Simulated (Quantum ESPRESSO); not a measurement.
# AlP: the gap against the share of exact exchange, part 3 of 3

How does the gap of AlP depend on the share of exact exchange in a hybrid functional?

Quantum ESPRESSO 7.5; DFT PBE, scalar-relativistic, plane waves, PseudoDojo norm-conserving pseudopotentials, table sr-pbe-0.4.1-standard (the session's first sound run).

So far. Step 7 (Hybrid run, α = 0.2): At α = 0.2 the gap is 2.649 eV, +281 meV from α = 0.15.

The database entry behind the starting cell differs from later determinations by our own check (0.1 to 0.3 % short, probably kX units), so it need not match the best structure at ambient conditions.

## (8) Hybrid run, α = 0.25

Level of this step: DFT PBE0-type hybrid, scalar-relativistic, plane waves, PseudoDojo norm-conserving pseudopotentials, table sr-pbe-0.4.1-standard (Quantum ESPRESSO).

The geometry of step 7 again, with the exact exchange changed.

The input, scf.in:

```
&CONTROL
  calculation = 'scf'
  prefix      = 'x'
  outdir      = './tmp'
  pseudo_dir  = './pseudo'
  tprnfor     = .false.
  tstress     = .false.
/
&SYSTEM
  ibrav        = 0
  nat          = 2
  ntyp         = 2
  ecutwfc      = 44.0
  input_dft    = 'pbe0'
  occupations  = 'fixed'
  nbnd         = 6
  nqx1         = 4
  nqx2         = 4
  nqx3         = 4
  ecutfock     = 66
  exx_fraction = 0.25
/
&ELECTRONS
  conv_thr         = 1.0d-08
  mixing_beta      = 0.7
  electron_maxstep = 100
/
ATOMIC_SPECIES
 Al     26.9815  Al.upf
 P      30.9738  P.upf
CELL_PARAMETERS angstrom
     0.000000000    2.725500000    2.725500000
     2.725500000    0.000000000    2.725500000
     2.725500000    2.725500000    0.000000000
ATOMIC_POSITIONS crystal
 Al     0.000000000   0.000000000   0.000000000
 P      0.750000000   0.750000000   0.750000000
K_POINTS automatic
 4 4 4 0 0 0
```

The run is started by

```sh
$ OMP_NUM_THREADS=1 mpirun -n 4 pw.x -nk 4 -in scf.in > scf.out
```

What it wrote:

```text
[banner, memory and clock lines left out]
Program PWSCF v.7.5

     IMPORTANT: XC functional enforced from input :
     Exchange-correlation= PBE0
                           (   6   4   8   4   0   0   0)
     EXX-fraction              =        0.25
     Any further DFT definition will be discarded
     Please, verify this is what you really want

     EXX fraction changed:   0.25
     Message from routine setup :
     BEWARE: nonlinear core correction is not consistent with hybrid XC
[...]
convergence has been achieved in   1 iterations

     Using ACE for calculation of exact exchange
     ACE projected onto     6 (nbndproj) and applied to     6 (nbnd) bands
     BEWARE: negative dexx:  -0.528E-08

!!   total energy              =     -18.29263627 Ry
     Harris-Foulkes estimate   =     -18.29263627 Ry
     est. exchange err (dexx)  =          5.3E-09 Ry
     - averaged Fock potential =       2.24668431 Ry
     + Fock energy (ACE)       =      -1.12334170 Ry

     EXX self-consistency reached

     XML data file, charge density, pseudopotentials, collected wavefunctions
```

Elapsed: 5.9 s, on 4 MPI ranks of Arm Neoverse V1, shared host; peak memory 0.1 GiB; 23 s of CPU time.

At α = 0.25 the gap is 2.933 eV, +284 meV from α = 0.2.

## (9) Hybrid run, α = 0.3

The geometry of step 8 again, with the exact exchange changed.

scf.in, as its differences from that of step 8:

```diff
@@ -20,3 +20,3 @@
   ecutfock     = 66
-  exx_fraction = 0.25
+  exx_fraction = 0.3
 /
```

What it wrote:

```text
[banner, memory and clock lines left out]
Program PWSCF v.7.5

     IMPORTANT: XC functional enforced from input :
     Exchange-correlation= PBE0
                           (   6   4   8   4   0   0   0)
     EXX-fraction              =        0.25
     Any further DFT definition will be discarded
     Please, verify this is what you really want

     EXX fraction changed:   0.30
     Message from routine setup :
     BEWARE: nonlinear core correction is not consistent with hybrid XC
[...]
convergence has been achieved in   1 iterations

     Using ACE for calculation of exact exchange
     ACE projected onto     6 (nbndproj) and applied to     6 (nbnd) bands
     BEWARE: negative dexx:  -0.375E-08

!!   total energy              =     -18.23771240 Ry
     Harris-Foulkes estimate   =     -18.23771240 Ry
     est. exchange err (dexx)  =          3.8E-09 Ry
     - averaged Fock potential =       2.69791029 Ry
     + Fock energy (ACE)       =      -1.34895666 Ry

     EXX self-consistency reached

     XML data file, charge density, pseudopotentials, collected wavefunctions
```

Wall time 6.6 s (4 MPI ranks); peak memory 0.1 GiB.

At α = 0.3 the gap is 3.219 eV, +286 meV from α = 0.25.

## (10) Hybrid run, α = 0.35

The geometry of step 9 again, with the exact exchange changed.

scf.in, as its differences from that of step 9:

```diff
@@ -20,3 +20,3 @@
   ecutfock     = 66
-  exx_fraction = 0.3
+  exx_fraction = 0.35
 /
```

What it wrote:

```text
[banner, memory and clock lines left out]
Program PWSCF v.7.5

     IMPORTANT: XC functional enforced from input :
     Exchange-correlation= PBE0
                           (   6   4   8   4   0   0   0)
     EXX-fraction              =        0.25
     Any further DFT definition will be discarded
     Please, verify this is what you really want

     EXX fraction changed:   0.35
     Message from routine setup :
     BEWARE: nonlinear core correction is not consistent with hybrid XC
[...]
convergence has been achieved in   1 iterations

     Using ACE for calculation of exact exchange
     ACE projected onto     6 (nbndproj) and applied to     6 (nbnd) bands
     BEWARE: negative dexx:  -0.846E-08

!!   total energy              =     -18.18294234 Ry
     Harris-Foulkes estimate   =     -18.18294234 Ry
     est. exchange err (dexx)  =          8.5E-09 Ry
     - averaged Fock potential =       3.14970714 Ry
     + Fock energy (ACE)       =      -1.57485646 Ry

     EXX self-consistency reached

     XML data file, charge density, pseudopotentials, collected wavefunctions
```

Wall time 6.8 s (4 MPI ranks); peak memory 0.1 GiB.

At α = 0.35 the gap is 3.508 eV, +289 meV from α = 0.3.

## (11) Hybrid run, α = 0.4

Against step 10, at the same geometry, the exact exchange changes.

scf.in, as its differences from that of step 10:

```diff
@@ -20,3 +20,3 @@
   ecutfock     = 66
-  exx_fraction = 0.35
+  exx_fraction = 0.4
 /
```

What it wrote:

```text
[banner, memory and clock lines left out]
Program PWSCF v.7.5

     IMPORTANT: XC functional enforced from input :
     Exchange-correlation= PBE0
                           (   6   4   8   4   0   0   0)
     EXX-fraction              =        0.25
     Any further DFT definition will be discarded
     Please, verify this is what you really want

     EXX fraction changed:   0.40
     Message from routine setup :
     BEWARE: nonlinear core correction is not consistent with hybrid XC
[...]
convergence has been achieved in   2 iterations

     Using ACE for calculation of exact exchange
     ACE projected onto     6 (nbndproj) and applied to     6 (nbnd) bands
     BEWARE: negative dexx:  -0.855E-09

!!   total energy              =     -18.12832172 Ry
     Harris-Foulkes estimate   =     -18.12832173 Ry
     est. exchange err (dexx)  =          8.6E-10 Ry
     - averaged Fock potential =       3.60167446 Ry
     + Fock energy (ACE)       =      -1.80093699 Ry

     EXX self-consistency reached

     XML data file, charge density, pseudopotentials, collected wavefunctions
```

Elapsed: 4.7 s, on 4 MPI ranks; peak memory 0.1 GiB.

At α = 0.4 the gap is 3.797 eV, +289 meV from α = 0.35.

## (12) Hybrid run, α = 0.45

Against step 11, at the same geometry, the exact exchange changes.

scf.in, as its differences from that of step 11:

```diff
@@ -20,3 +20,3 @@
   ecutfock     = 66
-  exx_fraction = 0.4
+  exx_fraction = 0.45
 /
```

What it wrote:

```text
[banner, memory and clock lines left out]
Program PWSCF v.7.5

     IMPORTANT: XC functional enforced from input :
     Exchange-correlation= PBE0
                           (   6   4   8   4   0   0   0)
     EXX-fraction              =        0.25
     Any further DFT definition will be discarded
     Please, verify this is what you really want

     EXX fraction changed:   0.45
     Message from routine setup :
     BEWARE: nonlinear core correction is not consistent with hybrid XC
[...]
convergence has been achieved in   1 iterations

     Using ACE for calculation of exact exchange
     ACE projected onto     6 (nbndproj) and applied to     6 (nbnd) bands
     BEWARE: negative dexx:  -0.924E-08

!!   total energy              =     -18.07384629 Ry
     Harris-Foulkes estimate   =     -18.07384629 Ry
     est. exchange err (dexx)  =          9.2E-09 Ry
     - averaged Fock potential =       4.05494043 Ry
     + Fock energy (ACE)       =      -2.02747215 Ry

     EXX self-consistency reached

     XML data file, charge density, pseudopotentials, collected wavefunctions
```

Run time: 7.3 s. Hardware: 4 MPI ranks; peak memory 0.1 GiB; 29 s of CPU time.

At α = 0.45 the gap is 4.092 eV, +295 meV from α = 0.4.

## (13) Summary of results

| Quantity | Value |
| --- | --- |
| α = 0.01 | gap 1.596 eV |
| α = 0.05 | gap 1.814 eV |
| α = 0.1 | gap 2.090 eV |
| α = 0.15 | gap 2.368 eV |
| α = 0.2 | gap 2.649 eV |
| α = 0.25 | gap 2.933 eV |
| α = 0.3 | gap 3.219 eV |
| α = 0.35 | gap 3.508 eV |
| α = 0.4 | gap 3.797 eV |
| α = 0.45 | gap 4.092 eV |

**Reading.** The gap grows almost linearly with the share α of exact exchange: E_g = 1.53 eV + 5.67 eV · α, with a largest miss of 15 meV. The exchange is unscreened, so its long-range part is mixed in too and converges slowly with the mesh. The gap is read on the 4×4×4 mesh, with exchange summed on 4×4×4 points; an extremum off the mesh would lower it, and a coarse exchange sum shifts gap and slope. Total energies of these runs are not comparable with the semilocal one. The pseudopotentials and their core corrections were made with PBE.

[Launcher and loader lines and one remark on files are left out of these logs.]

[Logs are printed without paths, hosts, clocks, repeated set-up lines and the standing remarks that a program may print on its own settings, such as how far it seeks lower states.]

[Hosts, paths, dates, database ids (printed as entryN), source tags and the programs' standing remarks are cut or masked in the printed files.]
